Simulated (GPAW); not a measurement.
**How the plane-wave cutoff moves the magnetism of Be5Fe**

Aim: see how far moments and order energies of Be5Fe move with the plane-wave cutoff, and what each rung costs.

Calculated with GPAW 26.7.0; PBE; plane waves with GPAW's PAW setups, scalar-relativistic.

This is a report of a sequence of runs, with most program output left out.

### 1. The starting structure

It takes space group F-43m (No. 216, cubic). Conventional cell: a = 5.839 Å, b = 5.839 Å, c = 5.839 Å, α = 90.00°, β = 90.00°, γ = 90.00°. Nearest to Be lie 9 Be at 2.05 to 2.42 Å and 3 Fe at 2.42 Å. Nearest to Be lie 12 Be at 2.42 Å and 4 Fe at 2.53 Å. Nearest to Fe lie 16 Be at 2.42 to 2.53 Å. Farther neighbours are not listed.

As a file:

```cif
data_structure
_symmetry_space_group_name_H-M 'P 1'
_symmetry_Int_Tables_number 1
_cell_length_a 4.1285
_cell_length_b 4.1285
_cell_length_c 4.1285
_cell_angle_alpha 60.000
_cell_angle_beta 60.000
_cell_angle_gamma 60.000
_cell_volume 49.76
loop_
_atom_site_label
_atom_site_type_symbol
_atom_site_fract_x
_atom_site_fract_y
_atom_site_fract_z
_atom_site_occupancy
Be1 Be 0.87576 0.87576 0.87576 1
Be2 Be 0.87576 0.87576 0.37273 1
Be3 Be 0.87576 0.37273 0.87576 1
Be4 Be 0.37273 0.87576 0.87576 1
Be5 Be 0.50000 0.50000 0.50000 1
Fe6 Fe 0.25000 0.25000 0.25000 1
```

The cell comes from a database of computed structures and need not be the stable phase.

### 2. Rung 1 (250 eV), start ferro +

The ladder starts at a low cutoff and climbs, to see from where on the results stand still.

File order1.py:

```python
import json
import numpy as np
from ase import Atoms
from ase.parallel import paropen, parprint
from gpaw import GPAW

atoms = Atoms(['Be', 'Be', 'Be', 'Be', 'Be', 'Fe'],
    cell=[[0.0, 2.91930543, 2.91930543],
         [2.91930543, 0.0, 2.91930543],
         [2.91930543, 2.91930543, 0.0]],
    scaled_positions=[[0.87575571, 0.87575571, 0.87575571],
         [0.87575571, 0.87575571, 0.37273286],
         [0.87575571, 0.37273286, 0.87575571],
         [0.37273286, 0.87575571, 0.87575571],
         [0.5, 0.5, 0.5],
         [0.25, 0.25, 0.25]],
    pbc=True,
    magmoms=[0.0, 0.0, 0.0, 0.0, 0.0, 2.8])
atoms.calc = GPAW(mode={'name': 'pw', 'ecut': 250},
    xc='PBE',
    kpts={'size': (8, 8, 8), 'gamma': True},
    occupations={'name': 'fermi-dirac', 'width': 0.05},
    convergence={'density': 1e-05, 'energy': 1e-05},
    maxiter=200,
    symmetry={'tolerance': 1e-4},
    txt='order1.txt')
e = atoms.get_potential_energy(force_consistent=True)
res = {'free_energy': e, 'energy_sigma0': atoms.get_potential_energy(), 'fermi_energy': atoms.calc.get_fermi_level()}
res['moments'] = atoms.get_magnetic_moments().tolist()
res['total'] = atoms.get_magnetic_moment()
parprint('site moments (muB):', np.round(res['moments'], 3))
parprint(f"total moment: {res['total']:.3f} muB")
parprint(f'free energy: {e:.6f} eV')
atoms.calc.write('order1.gpw')
with paropen('results.json', 'w') as f:
    json.dump(res, f)
```

Started as:

```
$ OMP_NUM_THREADS=1 mpirun -n 2 gpaw python order1.py > order1.log
```

Wall time 8.5 s (2 MPI ranks of Arm Neoverse V2, shared host); peak memory 0.32 GiB; 17 s of CPU time.

Spin moment in the augmentation sphere by atom:

| atom | spin moment in the augmentation sphere (μB) |
| --- | --- |
| Be1 | 0.00 |
| Be2 | 0.00 |
| Be3 | 0.00 |
| Be4 | 0.00 |
| Be5 | 0.00 |
| Fe6 | 1.35 |

This step gave:

* magnetization: 1.479 μB
* final state: ferromagnetic

After 14 cycles the largest moment stands at 1.35 μB.

### 3. Rung 2 (325 eV), start ferro +

order1.py is the script of step 2 with these lines changed:

```diff
@@ -18,3 +18,3 @@
     magmoms=[0.0, 0.0, 0.0, 0.0, 0.0, 2.8])
-atoms.calc = GPAW(mode={'name': 'pw', 'ecut': 250},
+atoms.calc = GPAW(mode={'name': 'pw', 'ecut': 325},
     xc='PBE',
```

It took 13 s on 2 MPI ranks; peak memory 0.34 GiB.

Spin moment in the augmentation sphere by atom:

| atom | spin moment in the augmentation sphere (μB) |
| --- | --- |
| Be1 | 0.00 |
| Be2 | 0.00 |
| Be3 | 0.00 |
| Be4 | 0.00 |
| Be5 | 0.00 |
| Fe6 | 1.35 |

This step gave:

| Quantity | Value |
| --- | --- |
| magnetization | 1.479 μB |
| final state | ferromagnetic |

The largest moment is that of rung 1, at 1.5 times its CPU time.

### 4. Rung 3 (400 eV), start ferro +

order1.py is the script of step 3 with these lines changed:

```diff
@@ -18,3 +18,3 @@
     magmoms=[0.0, 0.0, 0.0, 0.0, 0.0, 2.8])
-atoms.calc = GPAW(mode={'name': 'pw', 'ecut': 325},
+atoms.calc = GPAW(mode={'name': 'pw', 'ecut': 400},
     xc='PBE',
```

The job ended after 12 s (2 MPI ranks; peak memory 0.36 GiB; 24 s of CPU time).

This step gave:

```
magnetization  : 1.479 μB
final state    : ferromagnetic
largest moment : 1.350 μB
```

The largest moment is that of rung 2, at 0.95 times its CPU time.

### 5. Rung 4 (500 eV), start ferro +

order1.py is the script of step 4 with these lines changed:

```diff
@@ -18,3 +18,3 @@
     magmoms=[0.0, 0.0, 0.0, 0.0, 0.0, 2.8])
-atoms.calc = GPAW(mode={'name': 'pw', 'ecut': 400},
+atoms.calc = GPAW(mode={'name': 'pw', 'ecut': 500},
     xc='PBE',
```

It took 21 s on 2 MPI ranks; peak memory 0.4 GiB; 43 s of CPU time.

Read from the output:

* magnetization: 1.478 μB
* final state: ferromagnetic
* largest moment: 1.350 μB

The largest moment is that of rung 3, at 1.8 times its CPU time.

### 6. Rung 5 (650 eV), start ferro +

order1.py is the script of step 5 with these lines changed:

```diff
@@ -18,3 +18,3 @@
     magmoms=[0.0, 0.0, 0.0, 0.0, 0.0, 2.8])
-atoms.calc = GPAW(mode={'name': 'pw', 'ecut': 500},
+atoms.calc = GPAW(mode={'name': 'pw', 'ecut': 650},
     xc='PBE',
```

Run time: 24 s. Hardware: 2 MPI ranks; peak memory 0.43 GiB.

This step gave:

- magnetization: 1.479 μB
- final state: ferromagnetic
- largest moment: 1.351 μB

The largest moment is that of rung 4, at 1.1 times its CPU time.

### 7. Rung 6 (800 eV), start ferro +

order1.py is the script of step 6 with these lines changed:

```diff
@@ -18,3 +18,3 @@
     magmoms=[0.0, 0.0, 0.0, 0.0, 0.0, 2.8])
-atoms.calc = GPAW(mode={'name': 'pw', 'ecut': 650},
+atoms.calc = GPAW(mode={'name': 'pw', 'ecut': 800},
     xc='PBE',
```

Wall time 35 s (2 MPI ranks); peak memory 0.47 GiB; 70 s of CPU time.

This step gave:

| Quantity | Value |
| --- | --- |
| magnetization | 1.479 μB |
| final state | ferromagnetic |
| largest moment | 1.352 μB |

The largest moment is that of rung 5, at 1.5 times its CPU time.

### 8. Side by side

Ladder, by row:

| rung | cutoff (eV) | state from the first start | moment, first (μB) | CPU time (s) |
| --- | --- | --- | --- | --- |
| 1 | 250 | ferromagnetic | 1.346 | 16.78 |
| 2 | 325 | ferromagnetic | 1.345 | 25.68 |
| 3 | 400 | ferromagnetic | 1.35 | 24.35 |
| 4 | 500 | ferromagnetic | 1.35 | 42.8 |
| 5 | 650 | ferromagnetic | 1.351 | 46.93 |
| 6 | 800 | ferromagnetic | 1.352 | 70.44 |

### 9. Outcome

| Item | Value |
| --- | --- |
| range of the moment in the table, first start | 1.35 to 1.35 μB |
| range of CPU time | 17 s to 70 s |
| first rung from which all stay within 0.03 μB of the last | 1 |

What this shows: From rung 1 on the result stays within 0.0069 μB of the last rung, inside the margin of 0.03 μB set for it, at 24 % of the last rung's cost. Only the parallel start was run, so no other order was compared.

[Logs and program files are shortened in this print: banners, set-up blocks, solver, clock and traceback lines can be left out without a mark of their own.]

[Logs are printed without paths, hosts, clocks, repeated set-up lines and the standing remarks that a program may print on its own settings, such as how far it seeks lower states.]

[Hosts, paths, dates, database ids (printed as entryN), source tags and the programs' standing remarks are cut or masked in the printed files.]

[Where a cell is said to come from a database of computed structures, the database is the Materials Project.]
